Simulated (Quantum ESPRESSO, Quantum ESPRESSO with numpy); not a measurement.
# K2Se: deformation potentials from strained cells, part 2 of 2

What does a small strain do to the gap and valleys of K2Se? The cell was relaxed beforehand at this level; its volume lies 10.2 % under that of the starting entry.

Quantum ESPRESSO 7.5; DFT LDA, scalar-relativistic, plane waves, GBRV ultrasoft pseudopotentials.

So far. Step 10 (Ground state of the strained cell: along z, -1 %): The run ends at a pressure of -0.19 GPa.

### Step 14. Ground state of the strained cell: shear along [111], -1 %

The cell differs from the one that the last finished run ended in (a 5.290 → 5.186 Å, b 5.290 → 5.186 Å, c 5.290 → 5.186 Å, α 58.7 → 61.3°, β 58.7 → 61.3°, γ 58.7 → 61.3°).

Input file relax.in:

```
 &control
    calculation='relax',
    prefix='x',
    outdir='./tmp',
    pseudo_dir='./pseudo',
    tprnfor=.true.,
    tstress=.true.,
    forc_conv_thr=1.5d-04,
    etot_conv_thr=1.0d-06,
    nstep=40,
 /
 &system
    ibrav=0,
    nat=3,
    ntyp=2,
    ecutwfc=40.0,
    ecutrho=240.0,
    occupations='fixed',
    nbnd=14,
 /
 &electrons
    conv_thr=1.0d-10,
    mixing_beta=0.7,
    electron_maxstep=100,
 /
 &ions
 /
ATOMIC_SPECIES
 K      39.0983  K.upf
 Se     78.9710  Se.upf
CELL_PARAMETERS angstrom
    -0.074068028    3.666367377    3.666367377
     3.666367377   -0.074068028    3.666367377
     3.666367377    3.666367377   -0.074068028
ATOMIC_POSITIONS crystal
 K      0.250000000   0.250000000   0.250000000
 K      0.750000000   0.750000000   0.750000000
 Se     0.000000000   0.000000000   0.000000000
K_POINTS automatic
 4 4 4 0 0 0
```

Launch:

```console
> OMP_NUM_THREADS=1 mpirun -n 4 pw.x -nk 4 -in relax.in > relax.out
```

Elapsed: 39 s, on 4 MPI ranks of Arm Neoverse V2, shared host; peak memory 0.21 GiB; 2.6 min of CPU time.

The relaxation ends 0.8 meV an atom lower, with a largest force of 4.6e-5 eV/Å.

### Step 15. Strained cell: shear along [111], -1 %

Input file bands.in:

```
 &control
  verbosity = 'high'
    calculation='bands',
    prefix='x',
    outdir='./tmp',
    pseudo_dir='./pseudo',
 /
 &system
  nbnd = 19
    ibrav=0,
    nat=3,
    ntyp=2,
    ecutwfc=40.0,
    ecutrho=240.0,
    occupations='fixed',
 /
 &electrons
  diago_full_acc = .true.
  diago_thr_init = 1.0d-9
    conv_thr=1.0d-10,
    mixing_beta=0.7,
    electron_maxstep=100,
 /
 ATOMIC_SPECIES
 K      39.0983  K.upf
 Se     78.9710  Se.upf
CELL_PARAMETERS angstrom
    -0.074068028    3.666367377    3.666367377
     3.666367377   -0.074068028    3.666367377
     3.666367377    3.666367377   -0.074068028
ATOMIC_POSITIONS crystal
 K      0.252517911   0.252517911   0.252517911
 K      0.747482089   0.747482089   0.747482089
 Se     0.000000000   0.000000000   0.000000000
K_POINTS crystal
 4
   0.000000000  0.000000000  0.000000000 1
   0.000000000  0.500000000  0.500000000 1
   0.500000000  0.000000000  0.500000000 1
   0.500000000  0.500000000  0.000000000 1
```

Launch:

```console
> OMP_NUM_THREADS=1 mpirun -n 4 pw.x -nk 4 -in bands.in > bands.out
```

Wall time 3.4 s (4 MPI ranks); peak memory 0.21 GiB.

From the highest filled level of the list; bands 1 to 12 are filled. Levels at the listed points:

```
 k1   k2   k3  band 10 (eV)  band 11 (eV)  band 12 (eV)  band 13 (eV)  band 14 (eV)  band 15 (eV)
  0    0    0       -0.2907       -0.2907       -0.2259         2.086         5.134         5.134
  0  0.5  0.5       -0.9571       -0.0436             0          3.15         4.889         6.273
0.5    0  0.5       -0.9571       -0.0436             0          3.15         4.889         6.273
0.5  0.5    0       -0.9571       -0.0436             0          3.15         4.889         6.273
```

### Step 16. Deformation potentials

Levels of different cells share no zero. Differences between bands need none; single edges are taken against the potential at the nuclei and a deep semicore band.

This step: DFT LDA, scalar-relativistic, plane waves, GBRV ultrasoft pseudopotentials (Quantum ESPRESSO with numpy post-processing).

Numbers from this step:

```
bulk modulus                            : 21.8 GPa
conduction volume potential             : -0.594 eV, from the deepest semicore band
valence volume potential                : 1.453 eV, from the deepest semicore band
C11                                     : 35.2 GPa
C12                                     : 14.8 GPa
C44                                     : 8.8 GPa
effective acoustic potentials           : 0.59 eV, electrons, as the scattering model takes them: the volume part, with a shear part where a uniaxial potential or b and d were obtained; below cubic symmetry the r.m.s. over the strain directions that were run, each counted once
volume deformation potential of the gap : -2.048 eV, dE_gap/dlnV
pressure coefficient of the gap         : 93.8 meV/GPa
```

Central differences at +-0.01; hydro per unit volume strain; trig: xy = yz = xz; mean over a degenerate set; potential at the nuclei: smooth potential under a Gaussian of 0.2 Å, mean over atoms; neither reference gives absolute potentials. Deformation, by row:

```
strain        band  point  kx (Å⁻¹)  ky (Å⁻¹)  kz (Å⁻¹)  dE/d(strain), from the electrostatic potential at the nuclei (eV)  the same from the deepest semicore band (eV)  lowest branch less the mean (eV)  highest branch less the mean (eV)
 hydro  conduction      Γ         0         0         0                                                              -0.53                                        -0.594                                 -                                  -
 hydro     valence      X    -0.848         0         0                                                              1.517                                         1.453                                 0                                  0
    zz  conduction      Γ         0         0         0                                                             -0.528                                        -0.596                                 -                                  -
    zz     valence      X    -0.848         0         0                                                              1.015                                         0.948                            -0.298                              0.298
    zz     valence      X         0         0    -0.848                                                              2.524                                         2.457                                 0                                  0
  trig  conduction      Γ         0         0         0                                                              -0.02                                        -0.023                                 -                                  -
  trig     valence      X    -0.848         0         0                                                             -0.012                                        -0.015                            -2.143                              2.143
```

One per cent more volume, by uniform scaling, moves the gap of 2.11 eV by -20 meV.

### Step 17. Results

| Property | Result |
| --- | --- |
| bulk modulus | 21.8 GPa |
| conduction volume potential | -0.594 eV, from the deepest semicore band |
| valence volume potential | 1.453 eV, from the deepest semicore band |
| C11 | 35.2 GPa |
| C12 | 14.8 GPa |
| C44 | 8.8 GPa |
| effective acoustic potentials | 0.59 eV, electrons, as the scattering model takes them: the volume part, with a shear part where a uniaxial potential or b and d were obtained; below cubic symmetry the r.m.s. over the strain directions that were run, each counted once |
| volume deformation potential of the gap | -2.048 eV, dE_gap/dlnV |
| pressure coefficient of the gap | 93.8 meV/GPa |

In words: The gap changes by -2.05 eV per unit of uniform volume strain, and by 94 meV per GPa of hydrostatic pressure. Uniform shrinking of the cell opens the gap. Differences between bands need no reference. Shifts of a single edge depend on the reference, and neither one used here is absolute. Spin–orbit coupling is left out, which can shift and split bands of the heavier elements.

[Launcher and loader lines and one remark on files are left out of these logs.]

[Logs are printed without paths, hosts, clocks, repeated set-up lines and the standing remarks that a program may print on its own settings, such as how far it seeks lower states.]

[Hosts, paths, dates, database ids (printed as entryN), source tags and the programs' standing remarks are cut or masked in the printed files.]
